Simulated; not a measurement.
# What KCaF3 (Pm-3m) distorts into, part 2 of 3

Aim: this structure of KCaF3 (Pm-3m) is to be tested for unstable modes, and one is followed downhill.

DFT PBEsol, scalar-relativistic, plane waves, PAW; PAW set soft_1.

So far, highest frequency on the path or at a solved wavevector (cm⁻¹): step 2 (the dispersion) 511. Also lowest frequency on the path (cm⁻¹): step 2 -97.0.

### Step 4. The mode frozen in, largest atomic shift 0.6 Å

The atoms are moved along the unstable eigenvector, the largest shift by 0.6 Å, with the cell fixed.

Input file input.yaml:

```yaml
crystal:
  lattice:
    - [4.4069609864, 4.4069609864, 0.0]
    - [4.4069609864, 0.0, 4.4069609864]
    - [4.4069609864, 0.0, -4.4069609864]
  atoms:
    - { symbol: K, position: [0.5, 0.25, 0.75] }
    - { symbol: K, position: [0.5, 0.75, 0.25] }
    - { symbol: Ca, position: [0.0, 0.0, 0.0] }
    - { symbol: Ca, position: [0.0, 0.5, 0.5] }
    - { symbol: F, position: [0.5, 0.7981356733, 0.7018643267] }
    - { symbol: F, position: [0.5, 0.2018643267, 0.2981356733] }
    - { symbol: F, position: [-0.0962713466, 0.3462713466, 0.8462713466] }
    - { symbol: F, position: [0.0962713466, 0.6537286534, 0.1537286534] }
    - { symbol: F, position: [0.0, 0.2018643267, 0.2981356733] }
    - { symbol: F, position: [0.0, 0.7981356733, 0.7018643267] }
kpoints:
  mp_grid: { grid: [6, 6, 6] }
hamiltonian:
  xc: pbesol
  pseudopotentials: { kind: paw, paw: { folder: soft_1 }, xc_functional: pbe }
scf:
  occupations: { method: gaussian, width: 0.02 }
output:
  forces: true
  stress: true
  eigenvalues: true
```

Launch:

```
$ dft run input.yaml --threads 4 --pin off --max-ram 10240MiB --backend cpu --events-out ev --progress --plain --runs-dir out
```

Numbers of over 12 decimals in the logs are rounded to 6 here.

What it wrote:

```text
[...]
Crystal: 10 atoms, lattice volume = 171.178 Å³
Basis set: ecut = 420 eV, 3383 PW (Γ), exchange–correlation on 90×90×90 points (8 copies of the dense FFT grid, shifted against one another)
Bands: 50, of which v1, the nominal top of the filled ones, is band 40 counted from 1 (39 counted from 0)
Symmetry: 8 space group operations
[...]
k-points: 46 of 216
[...]
k-point 0: bands = [... 36 lower, 1.1709, 1.1821, 1.2018, 1.2596, 7.7505, 10.1746, 10.3237, 10.3844, ... 5 higher]
  k-point 1: bands = [... 36 lower, 1.1550, 1.1654, 1.2008, 1.2425, 8.0246, 10.2645, 10.3734, 10.4149, ... 5 higher]
  k-point 2: bands = [... 36 lower, 1.1015, 1.1787, 1.1923, 1.2061, 8.7412, 10.4283, 10.5009, 10.5024, ... 5 higher]
  k-point 45: bands = [... 36 lower, 1.0227, 1.0650, 1.1022, 1.2147, 10.0978, 10.3426, 10.5113, 10.5205, ... 5 higher]
[key lines of the parts left out:]
SCF converged after 10 iterations
Free energy (F): -11439.939572 eV
Fermi energy:    4.522455 eV
P = ⅓ Tr σ = -1.6570 GPa (-16.570 kbar)
```

Elapsed: 9.1 s, on 4 threads of Arm Neoverse V1, shared host; peak memory 0.68 GiB.

This step gave:

```yaml
pressure: -1.657 GPa
gap_on_the_k_mesh: 6.456 eV
energy_from_the_undistorted_cell: -17.39 meV/atom
```

The energy, extrapolated to zero smearing, is -17.39 meV/atom against the undistorted cell.

The run ends at a pressure of -1.66 GPa, with forces up to 0.28 eV/Å.

### Step 5. Energy along the mode, all amplitudes (two of the runs are shown above)

An imaginary frequency means negative curvature, so the energy should fall and then rise again as anharmonic terms take over.

Numbers from this step:

```
depth at the lowest point sampled  : 17.39 meV/atom
largest atomic shift at that point : 0.6 Å
```

The energy from the parent by largest atomic shift:

```csv
largest atomic shift (Å),energy from the parent (meV/atom)
0.000,0
0.040,-0.21
0.080,-0.833
0.140,-2.49
0.220,-5.82
0.320,-11.0
0.450,-17.1
0.600,-17.4
```

Displacement at unit largest shift by atom:

```csv
atom,x (Å),y (Å),z (Å),size
K1,0.000,0.000,0.000,0.000
K2,0.000,0.000,0.000,0.000
Ca3,0.000,0.000,0.000,0.000
Ca4,0.000,0.000,0.000,0.000
F5,0.000,0.000,0.707,0.707
F6,0.000,0.000,-0.707,0.707
F7,0.707,-0.707,0.000,1.000
F8,-0.707,0.707,0.000,1.000
F9,0.000,0.000,-0.707,0.707
F10,0.000,0.000,0.707,0.707
```

The lowest of the steps tried is the last one, at 0.6 Å, 17.4 meV/atom below the parent; the bottom of the well need not coincide with a step.

### Step 6. Relaxation from the frozen mode

Starting from the lowest point found, all atoms and the cell are let go, so that strain and other modes of the same symmetry can join in.

input.yaml: that of step 4 with these lines changed.

```diff
@@ -22,3 +22,3 @@
 scf:
-  occupations: { method: gaussian, width: 0.02 }
+  occupations: { method: fixed }
 output:
@@ -27 +27,6 @@
   eigenvalues: true
+relax:
+  adjacent_minimum: "off"
+  f_tol: 0.002
+  max_steps: 120
+  cell: { stress_tol: 0.03 }
```

What it wrote:

```text
[...]
Crystal: 10 atoms, lattice volume = 171.178 Å³
Basis set: ecut = 420 eV, 3383 PW (Γ), exchange–correlation on 90×90×90 points (8 copies of the dense FFT grid, shifted against one another)
Bands: 50, of which v1, the nominal top of the filled ones, is band 40 counted from 1 (39 counted from 0)
Symmetry: 8 space group operations
[...]
k-points: 46 of 216
[...]
SCF iter   1: F=—  HF=-11453.463860 eV  |F-HF|=—  |Δ(HF+E_count)|=         —  Δρ=1.84e-1  dr2=5.28e1  ethr=3.10e-3  ⟨swp⟩=7.7  Hψ=10716  notcnv=0  defer=305
[...]
SCF iter  11: F=-11439.939572 eV  HF=-11439.939572 eV  |F-HF|=1.08e-9  |Δ(HF+E_count)|=   1.46e-8  Δρ=1.79e-6  dr2=3.90e-9  ethr=1.25e-10  ⟨swp⟩=14.8  Hψ=13607  notcnv=0
SCF 1 converged in 11 iterations: F = -11439.939572 eV  dr2 = 3.90e-9
[...]
relax step   1: F+E_penalty+E_count = -11439.93957186 eV  Δ(F+E_penalty+E_count) = +0.000e0 eV  max|allowed force component| = 2.002e-1 eV/Å  Δτ_max = 0.0000 Å  P = -1.657 GPa  Ω = 171.178 Å³  (11 SCF iters, dr2 threshold 1.00e-7 eV, accepted)
Crystal: 10 atoms, lattice volume = 165.235 Å³
Basis set: ecut = 420 eV, 3247 PW (Γ), exchange–correlation on 90×90×90 points (8 copies of the dense FFT grid, shifted against one another)
[...]
iter 1 solved again at ethr=3.22e-4 eV; its pass at ethr=3.10e-3 eV (dr2=2.58e-1 eV) is discarded
[...]
SCF iter   7: F=-11440.005646 eV  HF=-11440.005645 eV  |F-HF|=4.47e-7  |Δ(HF+E_count)|=   6.52e-7  Δρ=1.96e-5  dr2=4.58e-7  ethr=1.25e-9  ⟨swp⟩=10.1  Hψ=12995  notcnv=0
SCF 2 converged in 7 iterations: F = -11440.005646 eV  dr2 = 4.58e-7
relax step   2: F+E_penalty+E_count = -11440.00564555 eV  Δ(F+E_penalty+E_count) = -6.607e-2 eV  max|allowed force component| = 1.110e-1 eV/Å  Δτ_max = 0.1352 Å  P = +0.110 GPa  Ω = 165.235 Å³  energy of the carried Pulay correction = +9.290e-3 eV  (7 SCF iters, dr2 threshold 1.00e-6 eV, accepted)
Crystal: 10 atoms, lattice volume = 164.800 Å³
Basis set: ecut = 420 eV, 3231 PW (Γ), exchange–correlation on 90×90×90 points (8 copies of the dense FFT grid, shifted against one another)
[...]
SCF iter   6: F=-11440.017750 eV  HF=-11440.017750 eV  |F-HF|=1.23e-7  |Δ(HF+E_count)|=   2.24e-6  Δρ=1.62e-5  dr2=2.97e-7  ethr=9.62e-10  ⟨swp⟩=11.6  Hψ=12239  notcnv=0
SCF 3 converged in 6 iterations: F = -11440.017750 eV  dr2 = 2.97e-7
relax step   3: F+E_penalty+E_count = -11440.01775003 eV  Δ(F+E_penalty+E_count) = -1.210e-2 eV  max|allowed force component| = 2.831e-2 eV/Å  Δτ_max = 0.0541 Å  P = +0.242 GPa  Ω = 164.800 Å³  energy of the carried Pulay correction = +9.982e-3 eV  (6 SCF iters, dr2 threshold 7.70e-7 eV, accepted)
[...]
relax step   4: F+E_penalty+E_count = -11440.01823588 eV  Δ(F+E_penalty+E_count) = -4.859e-4 eV  max|allowed force component| = 8.923e-3 eV/Å  Δτ_max = 0.0091 Å  P = -0.015 GPa  Ω = 165.581 Å³  energy of the carried Pulay correction = +8.739e-3 eV  (6 SCF iters, dr2 threshold 3.63e-7 eV, accepted)
[...]
relax step   5: F+E_penalty+E_count = -11440.01839390 eV  Δ(F+E_penalty+E_count) = -1.580e-4 eV  max|allowed force component| = 1.019e-3 eV/Å  Δτ_max = 0.0059 Å  P = +0.006 GPa  Ω = 165.591 Å³  energy of the carried Pulay correction = +8.723e-3 eV  (6 SCF iters, dr2 threshold 2.41e-8 eV, accepted)
[...]
relax step   6: F+E_penalty+E_count = -11440.01164137 eV  Δ(F+E_penalty+E_count) = +6.753e-3 eV  max|allowed force component| = 9.912e-4 eV/Å  Δτ_max = 0.0000 Å  P = -0.096 GPa  Ω = 165.591 Å³  stress off target by 1.22e-1 GPa  SCF on the basis re-selected at this cell (its energy is not comparable with the rows above)  (7 SCF iters)
[...]
relax step   7: F+E_penalty+E_count = -11440.01222665 eV  Δ(F+E_penalty+E_count) = -5.853e-4 eV  max|allowed force component| = 2.609e-4 eV/Å  Δτ_max = 0.0023 Å  P = -0.001 GPa  Ω = 165.285 Å³  energy of the carried Pulay correction = +4.788e-4 eV  (5 SCF iters, dr2 threshold 3.74e-8 eV, accepted)
[...]
SCF iter   5: F=-11440.011809 eV  HF=-11440.011809 eV  |F-HF|=9.09e-12  |Δ(HF+E_count)|=  1.73e-10  Δρ=8.18e-8  dr2=9.08e-12  ethr=1.00e-12  ⟨swp⟩=14.7  Hψ=13031  notcnv=0
SCF 8 converged in 5 iterations: F = -11440.011809 eV  dr2 = 9.08e-12
relax step   8: F+E_penalty+E_count = -11440.01180893 eV  Δ(F+E_penalty+E_count) = +4.177e-4 eV  max|allowed force component| = 2.612e-4 eV/Å  Δτ_max = 0.0000 Å  P = -0.005 GPa  Ω = 165.285 Å³  stress off target by 1.16e-2 GPa  SCF on the basis re-selected at this cell (its energy is not comparable with the rows above)  (5 SCF iters)
[...]
SCF converged after 5 iterations
Free energy (F): -11440.011809 eV
[...]
Internal energy: -11440.011809 eV  (E = F + TS)
E sigma→0 (E₀):  -11440.011809 eV
Fermi energy:    1.514866 eV
[...]
--- Forces (eV/Å), atoms counted from 1 ---
  atom   1  K     -0.00024639     0.00024639    -0.00000000
  atom   2  K      0.00024639    -0.00024639     0.00000000
  atom   3  Ca    -0.00000000     0.00000000     0.00000000
  atom   4  Ca    -0.00000000    -0.00000000     0.00000000
  atom   5  F      0.00000000    -0.00000000     0.00026125
  atom   6  F     -0.00000000     0.00000000    -0.00026125
  atom   7  F      0.00003732    -0.00003732     0.00000000
  atom   8  F     -0.00003732     0.00003732    -0.00000000
  atom   9  F     -0.00000000     0.00000000    -0.00026125
  atom  10  F      0.00000000    -0.00000000     0.00026125
  max |Σ_I F_I| component: 1.63e-19 eV/Å
--- Stress (GPa, compression-positive) ---
       -0.005772      -0.005816      -0.000000
       -0.005816      -0.005772       0.000000
       -0.000000       0.000000      -0.003913
  P = ⅓ Tr σ = -0.0052 GPa (-0.052 kbar)
--- Band table (eV; the first three rows and the last of 46) ---
  k-point 0: bands = [... 36 lower, 1.4354, 1.4528, 1.4600, 1.4771, 8.1838, 10.5374, 10.6656, 10.8171, ... 6 higher]
  k-point 1: bands = [... 36 lower, 1.4206, 1.4426, 1.4473, 1.4587, 8.4655, 10.6321, 10.7344, 10.8512, ... 6 higher]
  k-point 2: bands = [... 36 lower, 1.3642, 1.3926, 1.4578, 1.4647, 9.1968, 10.8281, 10.8754, 10.9448, ... 6 higher]
  k-point 45: bands = [... 36 lower, 1.2752, 1.3300, 1.3770, 1.4794, 10.5276, 10.7900, 10.8839, 10.9527, ... 6 higher]
--- Relaxed structure (6 steps of the walk, 6 accepted, 2 SCFs on fresh bases) ---
  F+E_penalty+E_count = -11440.01180893 eV   max|allowed force component| = 2.612e-4 eV/Å   (the final SCF, on the basis selected at the relaxed cell)
  cell:  # Å, volume = 165.2845 Å³
    - [4.368284, 4.368284, 0.0]
    - [4.369192, -0.000908536, 4.329122]
    - [4.369192, -0.000908536, -4.329122]
  atoms:
    - { symbol: K, position: [0.516071, 0.233929, 0.733929] }
    - { symbol: K, position: [0.483929, 0.766071, 0.266071] }
    - { symbol: Ca, position: [-2.755428144091013e-19, 2.3617955520780114e-19, 1.574530368052008e-19] }
    - { symbol: Ca, position: [-3.2526065174565133e-19, 0.5, 0.5] }
    - { symbol: F, position: [0.5, 0.801503, 0.698497] }
    - { symbol: F, position: [0.5, 0.198497, 0.301503] }
    - { symbol: F, position: [-0.092125, 0.342125, 0.842125] }
    - { symbol: F, position: [0.092125, 0.657875, 0.157875] }
    - { symbol: F, position: [-2.981555974335137e-19, 0.198497, 0.301503] }
    - { symbol: F, position: [-3.7947076036992655e-19, 0.801503, 0.698497] }
```

Elapsed: 55 s, on 4 threads; peak memory 0.71 GiB; 3.6 min of CPU time.

Step by step:

```csv
step,energy less that of the first step (eV),largest force component (eV/Å),pressure (GPa),volume (Å³)
1,0.0000,0.2002,-1.66,171.18
2,-0.0661,0.1110,0.11,165.23
3,-0.0782,0.0283,0.24,164.80
4,-0.0787,0.0089,-0.02,165.58
5,-0.0788,0.0010,0.01,165.59
6*,-0.0721,0.0010,-0.10,165.59
7,-0.0727,0.0003,0.00,165.28
8*,-0.0722,0.0003,-0.01,165.28
```

Relaxation steps marked * repeat the geometry before them on a plane-wave basis chosen anew for their cell, so energy and pressure can jump there.

The run keeps the 8 symmetry operations that it works with, so distortions that break them were not tested.

```csv
"conventional cell, symmetrised",before,after,change
a (Å),6.232,6.178,-0.9 %
b (Å),8.814,8.658,-1.8 %
c (Å),6.232,6.180,-0.8 %
volume (Å³/atom),17.12,16.53,-3.4 %
```

The atoms that moved most (Å, as changes of fractional coordinates times the final cell):

```csv
atom,dx,dy,dz,length
K2,0.070,-0.070,0.000,0.099
K1,-0.070,0.070,0.000,0.099
F5,0.000,0.000,0.029,0.029
F6,0.000,0.000,-0.029,0.029
F10,0.000,0.000,0.029,0.029
F9,0.000,0.000,-0.029,0.029
F7,-0.018,0.018,0.000,0.026
F8,0.018,-0.018,0.000,0.026
```

This step gave:

```yaml
pressure: -0.005152 GPa
gap_on_the_k_mesh: 6.669 eV
volume_per_atom: 16.53 Å³
```

The distorted start has space group Imma; the relaxation ends in Imma.

### Step 7. The new phase in its own primitive cell

The relaxed structure is symmetrised, reduced to its primitive cell and relaxed tightly, as its phonons need.

input.yaml, the sections that differ from step 6:

```yaml
crystal:
  lattice:
    - [-3.0888431957, 4.3291220412, 3.0901280598]
    - [3.0888431957, -4.3291220412, 3.0901280598]
    - [3.0888431957, 4.3291220412, -3.0901280598]
  atoms:
    - { symbol: K, position: [0.7339285785, 0.4839285785, 0.25] }
    - { symbol: K, position: [0.2660714215, 0.5160714215, 0.75] }
    - { symbol: Ca, position: [0.0, 0.0, 0.0] }
    - { symbol: Ca, position: [0.5, 0.0, 0.5] }
    - { symbol: F, position: [0.6984966193, 0.5, 0.6984966193] }
    - { symbol: F, position: [0.3015033807, 0.5, 0.3015033807] }
    - { symbol: F, position: [0.8421249946, 0.0921249946, 0.75] }
    - { symbol: F, position: [0.1578750054, 0.9078750054, 0.25] }
    - { symbol: F, position: [0.3015033807, 0.0, 0.8015033807] }
    - { symbol: F, position: [0.6984966193, 0.0, 0.1984966193] }
relax:
  adjacent_minimum: "off"
  f_tol: 0.001
  max_steps: 60
  cell: { stress_tol: 0.01 }
# kpoints, hamiltonian, scf, output: as in step 6
```

What it wrote:

```text
[...]
Crystal: 10 atoms, lattice volume = 165.285 Å³
Basis set: ecut = 420 eV, 3247 PW (Γ), exchange–correlation on 90×90×90 points (8 copies of the dense FFT grid, shifted against one another)
Bands: 50, of which v1, the nominal top of the filled ones, is band 40 counted from 1 (39 counted from 0)
Symmetry: 8 space group operations
[...]
k-points: 46 of 216
[...]
- { symbol: K, position: [0.266076, 0.516076, 0.75] }
    - { symbol: Ca, position: [0, 0, 0] }
    - { symbol: Ca, position: [0.5, 0, 0.5] }
    - { symbol: F, position: [0.698478, 0.5, 0.698478] }
    - { symbol: F, position: [0.301522, 0.5, 0.301522] }
    - { symbol: F, position: [0.842147, 0.092147, 0.750000] }
    - { symbol: F, position: [0.157853, 0.907853, 0.25] }
    - { symbol: F, position: [0.301522, -5.551115123125783e-17, 0.801522] }
    - { symbol: F, position: [0.698478, 0.0, 0.198478] }
[key lines of the parts left out:]
SCF converged after 5 iterations
Free energy (F): -11440.011832 eV
Fermi energy:    1.515734 eV
P = ⅓ Tr σ = -0.0005 GPa (-0.005 kbar)
```

Run time: 21 s. Hardware: 4 threads; peak memory 0.7 GiB.

Little changed from the start: no atom moved by 0.005 Å and no cell edge by 0.1 %.

Numbers from this step:

```yaml
pressure: -4.52e-4 GPa
direct_gap_on_mesh: 6.707 eV
```

The largest force component left is 0.12 meV/Å and the pressure is 0.000 GPa, within the tolerances set. The cell now holds 16.53 Å³/atom.

[end of part 2 of 3]

[Logs are printed without paths, hosts, clocks, repeated set-up lines and the standing remarks that a program may print on its own settings, such as how far it seeks lower states.]

[Hosts, paths, dates, database ids (printed as entryN), source tags and the programs' standing remarks are cut or masked in the printed files.]
